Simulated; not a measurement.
**YSi2Ir2: which magnetic order is lowest**

Wanted: the moments of YSi2Ir2 and the energy of each order that was tried.

Program: an electronic-structure code. Level of theory: PBEsol; plane-wave spin-polarised DFT, collinear, default PAW files, self-consistent single point. Results are calculated unless marked as measured.

### Step 1. Starting point

Symmetry: I4/mmm, No. 139, tetragonal system. Conventional cell: a = 4.068 Å, b = 4.068 Å, c = 9.926 Å, α = 90.00°, β = 90.00°, γ = 90.00°. Nearest to Y lie 10 Si at 3.12 to 3.75 Å and 8 Ir at 3.21 Å. Nearest to Si lie 4 Ir at 2.40 Å and 1 Si at 2.42 Å and 5 Y at 3.12 to 3.75 Å. Ir has 4 Si at 2.40 Å and 4 Ir at 2.88 Å and 4 Y at 3.21 Å nearest. Farther neighbours are not listed.

### Step 2. Order 1, typed as ferro ++

A self-consistent run from these starting moments shows which magnetic state they lead to.

All moments start parallel, the simplest order.

input.yaml

```yaml
crystal:
  lattice:
    - [-2.0340637924, 2.0340637924, 4.962863093]
    - [2.0340637924, -2.0340637924, 4.962863093]
    - [2.0340637924, 2.0340637924, -4.962863093]
  atoms:
    - { symbol: "Y", position: [0.0, 0.0, 0.0] }
    - { symbol: Si, position: [0.62198706, 0.62198706, 0.0] }
    - { symbol: Si, position: [0.37801294, 0.37801294, 0.0] }
    - { symbol: Ir, position: [0.75, 0.25, 0.5], spin: 1.0 }
    - { symbol: Ir, position: [0.25, 0.75, 0.5], spin: 1.0 }
magnetization:
  spin_polarized: true
kpoints:
  mp_grid: { grid: [14, 14, 14] }
hamiltonian:
  xc: pbesol
scf:
  occupations: { method: fermi_dirac, width: 0.1 }
  lower_state_search: "off"
checkpoint:
  write: ground.run
  compress: false
  write_wavefunctions: false
  write_every: 100000
output:
  write_density: true
  write_potential: true
  elf: true
  volumetric_format: npy
```

On the command line:

```bash
dft run input.yaml --threads 4 --pin off --max-ram 15360MiB --backend cpu --events-out ev --progress --plain --runs-dir out
```

Numbers of over 12 decimals in the logs are rounded to 6 here.

The program printed:

```text
Engine: dft, aarch64-unknown-linux-gnu
Pseudopotentials: kind: paw
Pseudopotential: Y, paw, valence charge 11, recommended cutoff 420 eV (normal), Y.paw
Pseudopotential: Si, paw, valence charge 4, recommended cutoff 420 eV (normal), Si.paw
Pseudopotential: Ir, paw, valence charge 17, recommended cutoff 420 eV (normal), Ir.paw
Functional definition: PBEsol
  exchange = pbesol_x
  correlation = pbesol_c
Crystal: 5 atoms, lattice volume = 82.134 Å³
Basis set: ecut = 420 eV, 1637 PW (Γ)
Bands: 33, of which v1, the nominal top of the filled ones, is band 27 counted from 1 (26 counted from 0)
Symmetry: 16 space group operations
Space group: I4/mmm (ITA 139), of the structure as read, at distance tolerance 4.3e-5 Å
Magnetic group: BNS 139.531 (UNI 1191), of the structure as read, at distance tolerance 4.3e-5 Å
k-points: 244 of 2744
Non-local potential: Y, projectors of the file, l = 0: 3, l = 1: 2, l = 2: 2, l = 3: 1
Non-local potential: Si, projectors of the file, l = 0: 2, l = 1: 2, l = 2: 2
Non-local potential: Ir, projectors of the file, l = 0: 3, l = 1: 2, l = 2: 2, l = 3: 1
PAW form: soft (Blöchl's): semilocal exchange-correlation on the pseudo side does not see the compensation charge
PAW frozen core: Y, regenerated for the run's functional, and the local potential with it (the file was generated under x = pbe(κ = 0.804, μ = 0.219515), c = pbe(β = 0.066725))
PAW frozen core: Si, regenerated for the run's functional, and the local potential with it (the file was generated under x = pbe(κ = 0.804, μ = 0.219515), c = pbe(β = 0.066725))
PAW frozen core: Ir, regenerated for the run's functional, and the local potential with it (the file was generated under x = pbe(κ = 0.804, μ = 0.219515), c = pbe(β = 0.066725))
PAW one-centre angular grid: Y, 590 points (default); XC on 64 Gauss nodes
PAW one-centre angular grid: Si, 110 points (default); XC on 64 Gauss nodes
PAW one-centre angular grid: Ir, 590 points (default); XC on 64 Gauss nodes
Initial density: superposition of atomic densities (chi_scale 0.1, normalization cell, long waves kept (reshape's long-wave potential 0.00 eV rms))
Starting moments: Σ|m| = 2 μB on 2 of 5 sites
Initial wavefunctions: pseudopotential atomic-orbital guess
Functional: x = pbesol(κ = 0.804, μ = 0.123457), c = pbesol(β = 0.046)
SCF iter   1: F=—  HF=-28642.470607 eV  |F-HF|=—  |Δ(HF+E_count)|=         —  Δρ=5.95e-2 (↑5.95e-2 ↓2.34e-2)  dr2=4.06e0  dr2_m=7.55e-1  M=0.221 μB ∫|m|=0.365 μB  β_m=0.30  ethr=3.10e-3  ⟨swp⟩=5.6  Hψ=62824  notcnv=0
preconditioner: auto → Kerker (q_TF=auto, 2.536 Å⁻¹)  [metal: Δε(μ)=0.005 eV  Ē_g=10.176 eV  σ=0.100 eV  W_gap=0.01  n_scr=32 (ndim 8)  ℏωp=24.2 eV  f_vac=0.000  D(μ)=1.78/eV (n_scr^D=10)]
spin=Collinear: Kerker preconditioning applied to the charge; magnetization (m = ρ↑ − ρ↓) channel mixes plain (no charge-response kernel on spin).
SCF iter   2: F=—  HF=-28641.913507 eV  |F-HF|=—  |Δ(HF+E_count)|=   5.57e-1  Δρ=3.76e-2 (↑3.76e-2 ↓1.96e-2)  dr2=1.04e0  dr2_m=4.15e-1  M=0.150 μB ∫|m|=0.269 μB  β_m=0.30  ethr=3.10e-3  ⟨swp⟩=2.2  Hψ=24776  notcnv=0
SCF iter   3: F=—  HF=-28641.743328 eV  |F-HF|=—  |Δ(HF+E_count)|=   1.70e-1  Δρ=1.97e-2 (↑1.75e-2 ↓1.97e-2)  dr2=1.13e-1  dr2_m=2.24e-1  M=0.107 μB ∫|m|=0.205 μB  β_m=0.30  ethr=1.96e-3  ⟨swp⟩=2.0  Hψ=24994  notcnv=0
SCF iter   4: F=—  HF=-28641.748396 eV  |F-HF|=—  |Δ(HF+E_count)|=   5.07e-3  Δρ=1.31e-2 (↑1.31e-2 ↓1.23e-2)  dr2=5.08e-3  dr2_m=1.20e-1  M=0.081 μB ∫|m|=0.162 μB  β_m=0.30  ethr=2.13e-4  ⟨swp⟩=2.1  Hψ=28724  notcnv=0
SCF iter   5: F=—  HF=-28641.763722 eV  |F-HF|=—  |Δ(HF+E_count)|=   1.53e-2  Δρ=9.45e-3 (↑9.45e-3 ↓9.30e-3)  dr2=1.34e-3  dr2_m=6.54e-2  M=0.061 μB ∫|m|=0.126 μB  β_m=0.30  ethr=9.59e-6  ⟨swp⟩=2.1  Hψ=20184  notcnv=0
SCF iter   6: F=—  HF=-28641.772691 eV  |F-HF|=—  |Δ(HF+E_count)|=   8.97e-3  Δρ=6.91e-3 (↑6.91e-3 ↓6.87e-3)  dr2=6.89e-5  dr2_m=3.57e-2  M=0.046 μB ∫|m|=0.098 μB  β_m=0.30  ethr=2.54e-6  ⟨swp⟩=2.0  Hψ=29077  notcnv=0
SCF iter   7: F=—  HF=-28641.777770 eV  |F-HF|=—  |Δ(HF+E_count)|=   5.08e-3  Δρ=5.11e-3 (↑5.10e-3 ↓5.11e-3)  dr2=3.95e-5  dr2_m=1.96e-2  M=0.034 μB ∫|m|=0.077 μB  β_m=0.30  ethr=1.30e-7  ⟨swp⟩=2.1  Hψ=24067  notcnv=0
Mixer restart at iter 7: flushing history
spin-set hold released at iteration 7 (site moments contracting): the magnetisation degrees of freedom join the quasi-Newton model from the next iteration; the mixer history was flushed
SCF iter   8: F=—  HF=-28641.780607 eV  |F-HF|=—  |Δ(HF+E_count)|=   2.84e-3  Δρ=3.80e-3 (↑3.78e-3 ↓3.80e-3)  dr2=2.51e-5  dr2_m=1.08e-2  M=0.026 μB ∫|m|=0.060 μB  β_m=0.65  ethr=7.45e-8  ⟨swp⟩=2.4  Hψ=28063  notcnv=0
SCF iter   9: F=—  HF=-28641.784289 eV  |F-HF|=—  |Δ(HF+E_count)|=   3.68e-3  Δρ=1.51e-4 (↑1.51e-4 ↓1.50e-4)  dr2=1.64e-6  dr2_m=1.69e-5  M=0.001 μB ∫|m|=0.007 μB  β_m=0.82  ethr=4.73e-8  ⟨swp⟩=3.0  Hψ=36460  notcnv=0
SCF iter  10: F=—  HF=-28641.784311 eV  |F-HF|=—  |Δ(HF+E_count)|=   2.24e-5  Δρ=5.50e-5 (↑5.03e-5 ↓5.50e-5)  dr2=4.03e-7  dr2_m=2.05e-6  M=0.000 μB ∫|m|=0.002 μB  β_m=0.91  ethr=3.10e-9  ⟨swp⟩=2.2  Hψ=29701  notcnv=0
SCF iter  11: F=—  HF=-28641.784314 eV  |F-HF|=—  |Δ(HF+E_count)|=   3.17e-6  Δρ=4.28e-6 (↑4.28e-6 ↓3.99e-6)  dr2=1.00e-7  dr2_m=3.70e-9  M=0.000 μB ∫|m|=0.000 μB  β_m=0.92  ethr=1.89e-10  ⟨swp⟩=5.2  Hψ=57509  notcnv=0
iter 12 did not close the SCF: its close was put off for a magnetic moment that had not settled (scf_convergence_deferred on its scf_iter line)
SCF iter  12: F=-28641.784314 eV  HF=-28641.784314 eV  |F-HF|=8.62e-9  |Δ(HF+E_count)|=   6.26e-9  Δρ=1.80e-6 (↑1.77e-6 ↓1.80e-6)  dr2=1.51e-8  dr2_m=5.20e-10  M=0.000 μB ∫|m|=0.000 μB  β_m=0.96  ethr=1.89e-10  ⟨swp⟩=2.0  Hψ=30511  notcnv=0
iter 13 did not close the SCF: its close was put off for a magnetic moment that had not settled (scf_convergence_deferred on its scf_iter line)
SCF iter  13: F=-28641.784314 eV  HF=-28641.784314 eV  |F-HF|=1.04e-9  |Δ(HF+E_count)|=   2.94e-9  Δρ=6.70e-7 (↑6.70e-7 ↓6.14e-7)  dr2=1.87e-9  dr2_m=1.31e-10  M=0.000 μB ∫|m|=0.000 μB  β_m=0.98  ethr=2.84e-11  ⟨swp⟩=1.0  Hψ=41031  notcnv=0
SCF iter  14: F=-28641.784314 eV  HF=-28641.784314 eV  |F-HF|=3.64e-11  |Δ(HF+E_count)|=  4.22e-10  Δρ=9.64e-8 (↑9.64e-8 ↓9.40e-8)  dr2=5.86e-11  dr2_m=2.38e-12  M=-0.000 μB ∫|m|=0.000 μB  ethr=3.52e-12  ⟨swp⟩=1.0  Hψ=40782  notcnv=0
WARN: the starting moments were not kept: the SCF closed with an absolute magnetisation of 8.9e-7 μB, where they sum to 2 μB in size (2 sites). That is at most 0.1 of that sum. Measured as dr2_m measures the in/out step, that magnetisation stands 7.2e-14 eV from none, at or under the dr2_threshold of 1.0e-7 eV: it is no larger than a step whose dr2_m would equal this threshold. The system may hold no moment; this SCF [...]
SCF 1 converged in 14 iterations: F = -28641.784314 eV  dr2 = 5.86e-11
  greatest PAW one-centre occupation: 1.000 electrons in one spin orbital (limit 2), on the Ir atom at site 4 (counted from 0), in its partial waves of l = 0
SCF converged after 14 iterations
Magnetization: -0.0000 μB (26.5000 up, 26.5000 down)
Absolute magnetization: 0.0000 μB (∫|ρ↑−ρ↓|, with the PAW one-centre terms)
Spin contamination: 0.0000 ħ² per cell (⟨S²⟩ above its minimum at these occupations)
Per-site moments (μB) at R_I (Å): [(-9.040681413520108e-8, 1.287429), (1.5142846290122088e-8, 0.989303), (1.5142846291404175e-8, 0.989303), (-1.9453229672446672e-7, 0.989303), (-1.9453229671820847e-7, 0.989303)]
Free energy (F): -28641.784314 eV
Harris-Foulkes:  -28641.784314 eV  (|F-HF|=3.64e-11)
Internal energy: -28641.727957 eV  (E = F + TS)
E sigma→0 (E₀):  -28641.756136 eV
Entropy (-TS):   -0.056357 eV (-11.271 meV/atom)
Fermi energy:    16.246783 eV
--- Per-component energies (eV) ---
  E_band       = -449.232510
  E_kinetic    = 1642.568930
  E_local      = -4371.214241  (includes V_loc(G=0)·N_el)
  E_nonlocal   = 252.651418
  E_hartree    = 1727.382087
  E_xc         = -819.757433
  E_vxc        = -898.734636  (∫ρ·V_xc dr)
  E_paw        = -21949.143620  (= ΣΔE_a)
  E_vpaw       = -529.268545  (= ΣTr[D̂ρ^β])
  E_aug_tail   = 0.000155  (compensation charges beyond the density's cutoff)
  E_ewald      = -5124.957716
  E_core_change = 0.742464  (= ΣΔE_core)
  E_smearing   = -0.056357  (= −TS)
  E_closure    = 0.000000  (closes the sum)
  Σ components = -28641.784314   (vs F -28641.784314, Δ=0.00e0)
--- Band table (eV; the first three rows and the last of 488) ---
  k-point 0 ↑: bands = [... 23 lower, 15.0748, 15.0748, 15.1092, 15.5845, 16.8610, 18.5552, 18.5552, 18.8461, ... 2 higher]
  k-point 1 ↑: bands = [... 23 lower, 14.8579, 14.9702, 15.0350, 15.5413, 16.9744, 17.6574, 18.7634, 19.3306, ... 2 higher]
  k-point 2 ↑: bands = [... 23 lower, 14.4446, 14.6290, 14.9451, 15.4394, 16.8853, 17.1698, 19.2976, 19.5193, ... 2 higher]
  k-point 243 ↓: bands = [... 23 lower, 15.6743, 15.6743, 15.9380, 16.8608, 17.9837, 18.4065, 19.7335, 19.8320, ... 2 higher]
```

It took 29 s on 4 threads of Arm Neoverse V2, shared host; peak memory 1.1 GiB; 1.9 min of CPU time.

In the SCF lines HF is the Harris–Foulkes energy and dr2 the Hartree energy of the density residual, in eV; the loop may stop once dr2 is under the threshold and the program's other checks hold. Hψ counts applications of the Hamiltonian.

The site moment vanishes on all atoms.

The run ends non-magnetic by the rule used here (no moment over 0.15 μB; the largest is 0.000).

Valence density in the ac plane of the conventional cell at fractional y = 0.000, with atoms of Y and Si and Ir within 0.2 Å of it. It is the smooth field of the valence electrons, not physical close to the nuclei.

Values in e/Å³, 24 rows by 14 columns, each cell a mean:
```
3.5 3.2 1.9 0.6 0.2 0.1 0.1 0.1 0.1 0.1 0.3 1.1 2.5 3.5
1.9 1.5 0.8 0.3 0.2 0.1 0.1 0.1 0.1 0.1 0.2 0.5 1.1 1.7
0.3 0.3 0.2 0.2 0.2 0.2 0.3 0.3 0.3 0.2 0.2 0.2 0.2 0.3
0.1 0.1 0.2 0.2 0.4 0.6 1.0 1.1 0.8 0.5 0.3 0.2 0.1 0.1
0.1 0.1 0.2 0.4 1.1 2.9 5.0 5.7 4.2 2.0 0.6 0.3 0.2 0.1
0.2 0.2 0.3 0.6 2.1 5.7 8.5 8.9 7.7 4.1 1.1 0.4 0.3 0.2
0.3 0.3 0.4 0.6 1.8 4.8 7.6 8.2 6.7 3.4 1.1 0.5 0.4 0.3
0.3 0.4 0.5 0.6 0.9 1.7 3.0 3.4 2.5 1.3 0.7 0.5 0.4 0.3
0.1 0.2 0.4 0.5 0.4 0.5 0.5 0.6 0.5 0.4 0.4 0.5 0.3 0.1
0.1 0.2 0.4 0.3 0.3 0.2 0.2 0.2 0.2 0.2 0.3 0.4 0.3 0.2
0.4 0.4 0.4 0.3 0.2 0.1 0.1 0.1 0.1 0.2 0.2 0.3 0.4 0.4
0.5 0.4 0.3 0.2 0.1 0.1 0.1 0.1 0.1 0.1 0.2 0.3 0.4 0.5
0.5 0.4 0.3 0.2 0.2 0.1 0.1 0.1 0.1 0.1 0.2 0.3 0.4 0.5
0.3 0.3 0.4 0.3 0.2 0.2 0.1 0.1 0.1 0.2 0.2 0.3 0.4 0.3
0.1 0.2 0.4 0.4 0.3 0.3 0.3 0.3 0.3 0.3 0.4 0.4 0.3 0.1
0.2 0.3 0.4 0.5 0.5 0.7 1.0 1.1 0.9 0.6 0.5 0.5 0.4 0.2
0.3 0.4 0.5 0.6 1.2 2.9 5.0 5.7 4.3 2.1 0.8 0.5 0.4 0.4
0.3 0.3 0.4 0.6 2.1 5.7 8.5 8.9 7.7 4.1 1.2 0.5 0.3 0.3
0.2 0.2 0.3 0.5 1.7 4.8 7.6 8.2 6.7 3.4 0.9 0.4 0.2 0.2
0.1 0.1 0.2 0.3 0.7 1.7 3.0 3.4 2.5 1.2 0.5 0.2 0.2 0.1
0.1 0.1 0.2 0.2 0.3 0.4 0.5 0.6 0.5 0.3 0.2 0.2 0.1 0.1
0.7 0.5 0.3 0.2 0.2 0.2 0.2 0.2 0.2 0.2 0.2 0.2 0.4 0.6
2.9 2.3 1.3 0.4 0.2 0.1 0.1 0.1 0.1 0.1 0.2 0.7 1.7 2.6
3.4 3.5 2.2 0.7 0.2 0.1 0.1 0.1 0.1 0.1 0.3 1.3 2.9 3.6
```
Columns run along a (4.1 Å), rows up along c (9.9 Å), edges of the conventional cell, whose origin can differ from the input's. Atoms in or near the plane, at fractional coordinates: Y at (0.00, 0.00), Si at (0.00, 0.62), Si at (0.00, 0.38), Ir at (0.50, 0.75), Ir at (0.50, 0.25).

ELF in the ac plane of the conventional cell at fractional y = 0.000, with atoms of Y and Si and Ir within 0.2 Å of it. It is the smooth field of the valence electrons, not physical close to the nuclei.

Ten even steps from '0' (0.08) to '9' (0.86), each cell a mean:
```
79950011102798
88520233210378
21112333332012
00123333333200
01224666653211
22225765763222
34435765764444
24664455545653
22575433346742
32576433456642
77764332345677
99863211124789
99864222234789
55665433346655
32576433456632
23675333346742
34654566654554
33435765764343
12224765763221
01223455543210
00023333332100
54201333321134
99730122201589
58960011002897
```
Columns run along a (4.1 Å), rows up along c (9.9 Å), edges of the conventional cell, whose origin can differ from the input's. Atoms in or near the plane, at fractional coordinates: Y at (0.00, 0.00), Si at (0.00, 0.62), Si at (0.00, 0.38), Ir at (0.50, 0.75), Ir at (0.50, 0.25).

### Step 3. Order 2, typed as antiferro +−

Now an order with opposed moments, at the same cutoff and smearing.

input.yaml, as its differences from that of step 2:

```diff
@@ -10,3 +10,3 @@
     - { symbol: Ir, position: [0.75, 0.25, 0.5], spin: 1.0 }
-    - { symbol: Ir, position: [0.25, 0.75, 0.5], spin: 1.0 }
+    - { symbol: Ir, position: [0.25, 0.75, 0.5], spin: -1.0 }
 magnetization:
@@ -25,6 +25 @@
   write_every: 100000
-output:
-  write_density: true
-  write_potential: true
-  elf: true
-  volumetric_format: npy
```

The program printed:

```text
[...]
Crystal: 5 atoms, lattice volume = 82.134 Å³
Basis set: ecut = 420 eV, 1637 PW (Γ)
Bands: 33, of which v1, the nominal top of the filled ones, is band 27 counted from 1 (26 counted from 0)
Symmetry: 8 space group operations
[...]
k-points: 244 of 2744 (time reversal used)
[...]
Starting moments: Σ|m| = 2 μB on 2 of 5 sites
Starting magnetic order: antiferromagnet; an inversion exchanges its spin sublattices: spin-degenerate at every k-point
[...]
SCF iter   1: F=—  HF=-28642.495803 eV  |F-HF|=—  |Δ(HF+E_count)|=         —  Δρ=4.40e-2 (↑4.40e-2 ↓4.40e-2)  dr2=4.04e0  dr2_m=6.72e-1  M=0.000 μB ∫|m|=0.437 μB  β_m=0.30  ethr=3.10e-3  ⟨swp⟩=5.6  Hψ=63194  notcnv=0
[...]
SCF iter  13: F=-28641.784314 eV  HF=-28641.784314 eV  |F-HF|=6.91e-10  |Δ(HF+E_count)|=   2.40e-9  Δρ=3.95e-7 (↑3.95e-7 ↓3.90e-7)  dr2=1.08e-9  dr2_m=3.22e-11  M=-0.000 μB ∫|m|=0.000 μB  ethr=3.14e-11  ⟨swp⟩=1.0  Hψ=41890  notcnv=0
[...]
SCF 1 converged in 13 iterations: F = -28641.784314 eV  dr2 = 1.08e-9
[...]
SCF converged after 13 iterations
Magnetization: -0.0000 μB (26.5000 up, 26.5000 down)
Absolute magnetization: 0.0000 μB (∫|ρ↑−ρ↓|, with the PAW one-centre terms)
[...]
Per-site moments (μB) at R_I (Å): [(-1.3027368203838305e-9, 1.287429), (4.778869911249174e-11, 0.989303), (4.778882591329889e-11, 0.989303), (-1.8028761050792033e-6, 0.989303), (1.8046668930320023e-6, 0.989303)]
Free energy (F): -28641.784314 eV
[...]
Internal energy: -28641.727957 eV  (E = F + TS)
E sigma→0 (E₀):  -28641.756136 eV
Entropy (-TS):   -0.056357 eV (-11.271 meV/atom)
Fermi energy:    16.246780 eV
[...]
```

Run time: 44 s. Hardware: 4 threads; peak memory 1.1 GiB; 2.9 min of CPU time.

The site moment vanishes on all atoms.

The run ends non-magnetic by the rule used here (no moment over 0.15 μB; the largest is 0.000).

### Step 4. Run 3 (antiferro q=(0,0,1/2) +−−+)

Wavevectors q are in fractions of the reciprocal vectors of the first cell as typed.

This order needs a doubled cell of 10 atoms.

input.yaml, the sections that differ from step 3:

```yaml
crystal:
  lattice:
    - [-2.0340637924, 2.0340637924, 4.962863093]
    - [2.0340637924, -2.0340637924, 4.962863093]
    - [4.0681275848, 4.0681275848, -9.925726186]
  atoms:
    - { symbol: "Y", position: [0.0, 0.0, 0.0] }
    - { symbol: "Y", position: [0.0, 0.0, 0.5] }
    - { symbol: Si, position: [0.62198706, 0.62198706, 0.0] }
    - { symbol: Si, position: [0.62198706, 0.62198706, 0.5] }
    - { symbol: Si, position: [0.37801294, 0.37801294, 0.0] }
    - { symbol: Si, position: [0.37801294, 0.37801294, 0.5] }
    - { symbol: Ir, position: [0.75, 0.25, 0.25], spin: 1.0 }
    - { symbol: Ir, position: [0.75, 0.25, 0.75], spin: -1.0 }
    - { symbol: Ir, position: [0.25, 0.75, 0.25], spin: -1.0 }
    - { symbol: Ir, position: [0.25, 0.75, 0.75], spin: 1.0 }
kpoints:
  mp_grid: { grid: [14, 14, 7] }
# magnetization, hamiltonian, scf, checkpoint: as in step 3
```

The program printed:

```text
[...]
Crystal: 10 atoms, lattice volume = 164.267 Å³
Basis set: ecut = 420 eV, 3251 PW (Γ)
Bands: 66, of which v1, the nominal top of the filled ones, is band 53 counted from 1 (52 counted from 0)
[... 1 set-up line as in the run before ...]
[...]
k-points: 228 of 1372
[...]
Starting moments: Σ|m| = 4 μB on 4 of 10 sites
[...]
Free energy (F): -57283.568629 eV
[...]
Internal energy: -57283.455914 eV  (E = F + TS)
E sigma→0 (E₀):  -57283.512271 eV
Entropy (-TS):   -0.112715 eV (-11.271 meV/atom)
Fermi energy:    16.246780 eV
[...]
[key lines of the parts left out:]
SCF converged after 13 iterations
Magnetization: 0.0000 μB (53.0000 up, 53.0000 down)
```

Elapsed: 40 s, on 4 threads; peak memory 2.6 GiB; 2.6 min of CPU time.

The site moment vanishes on all atoms.

The run ends non-magnetic by the rule used here (no moment over 0.15 μB; the largest is 0.000).

### Step 5. Order 4, typed as antiferro q=(1/2,1/2,1/2) +−+−

The density is converged from the given moments; the state reached depends on that start.

The cell is doubled to 10 atoms to hold this order.

This run holds the same structure in another cell (a 5.736 → 11.473 Å, b 5.736 → 9.926 Å, c 11.473 → 4.068 Å, α 138.5 → 90.0°, β 138.5 → 69.2°, γ 60.2 → 30.1°).

input.yaml, the sections that differ from step 4:

```yaml
crystal:
  lattice:
    - [-4.0681275848, 4.0681275848, 9.925726186]
    - [0.0, 0.0, 9.925726186]
    - [0.0, 4.0681275848, 0.0]
  atoms:
    - { symbol: "Y", position: [0.0, 0.0, 0.0] }
    - { symbol: "Y", position: [0.5, 0.0, 0.0] }
    - { symbol: Si, position: [0.0, 0.62198706, 0.0] }
    - { symbol: Si, position: [0.5, 0.62198706, 0.0] }
    - { symbol: Si, position: [0.0, 0.37801294, 0.0] }
    - { symbol: Si, position: [0.5, 0.37801294, 0.0] }
    - { symbol: Ir, position: [0.0, 0.25, 0.5], spin: 1.0 }
    - { symbol: Ir, position: [0.5, 0.25, 0.5], spin: -1.0 }
    - { symbol: Ir, position: [0.5, 0.75, 0.5], spin: 1.0 }
    - { symbol: Ir, position: [0.0, 0.75, 0.5], spin: -1.0 }
kpoints:
  mp_grid: { grid: [7, 14, 14] }
# magnetization, hamiltonian, scf, checkpoint: as in step 4
```

The program printed:

```text
[...]
Free energy (F): -57283.568761 eV
[...]
Internal energy: -57283.456046 eV  (E = F + TS)
E sigma→0 (E₀):  -57283.512403 eV
Entropy (-TS):   -0.112714 eV (-11.271 meV/atom)
Fermi energy:    16.246773 eV
[...]
[key lines of the parts left out:]
SCF converged after 14 iterations
Magnetization: 0.0000 μB (53.0000 up, 53.0000 down)
```

Run time: 32 s. Hardware: 4 threads; peak memory 1.8 GiB; 2.1 min of CPU time.

The run ends non-magnetic by the rule used here (no moment over 0.15 μB; the largest is 0.000).

### Step 6. What came out

| Item | Value |
| --- | --- |
| lowest state found | non-magnetic |
| starts that kept a moment | 0 of 4 |

**Reading.** None of the 4 starts keeps a moment, so these runs find no magnetism at this level; orders in larger cells may still exist. The runs' energies spread over 0.013 meV an atom.

What this leaves open: Only free energies at a smearing of 0.1 eV are compared; with states at the Fermi level the differences shift at zero width. Only 1 distinct collinear end states were compared; further patterns, canted and longer-period orders are not in the ranking. The cell is a computed entry of a database, at its computed volume; whether it is the phase that this substance takes at low temperature was not checked, so the results belong to this structure alone. The program's own search for lower states was off in the run that this rests on.

[Logs and program files are shortened in this print: banners, set-up blocks, solver, clock and traceback lines can be left out without a mark of their own.]

[Logs are printed without paths, hosts, clocks, repeated set-up lines and the standing remarks that a program may print on its own settings, such as how far it seeks lower states.]

[Hosts, paths, dates, database ids (printed as entryN), source tags and the programs' standing remarks are cut or masked in the printed files.]

[Where a cell is said to come from a database of computed structures, the database is the Materials Project.]
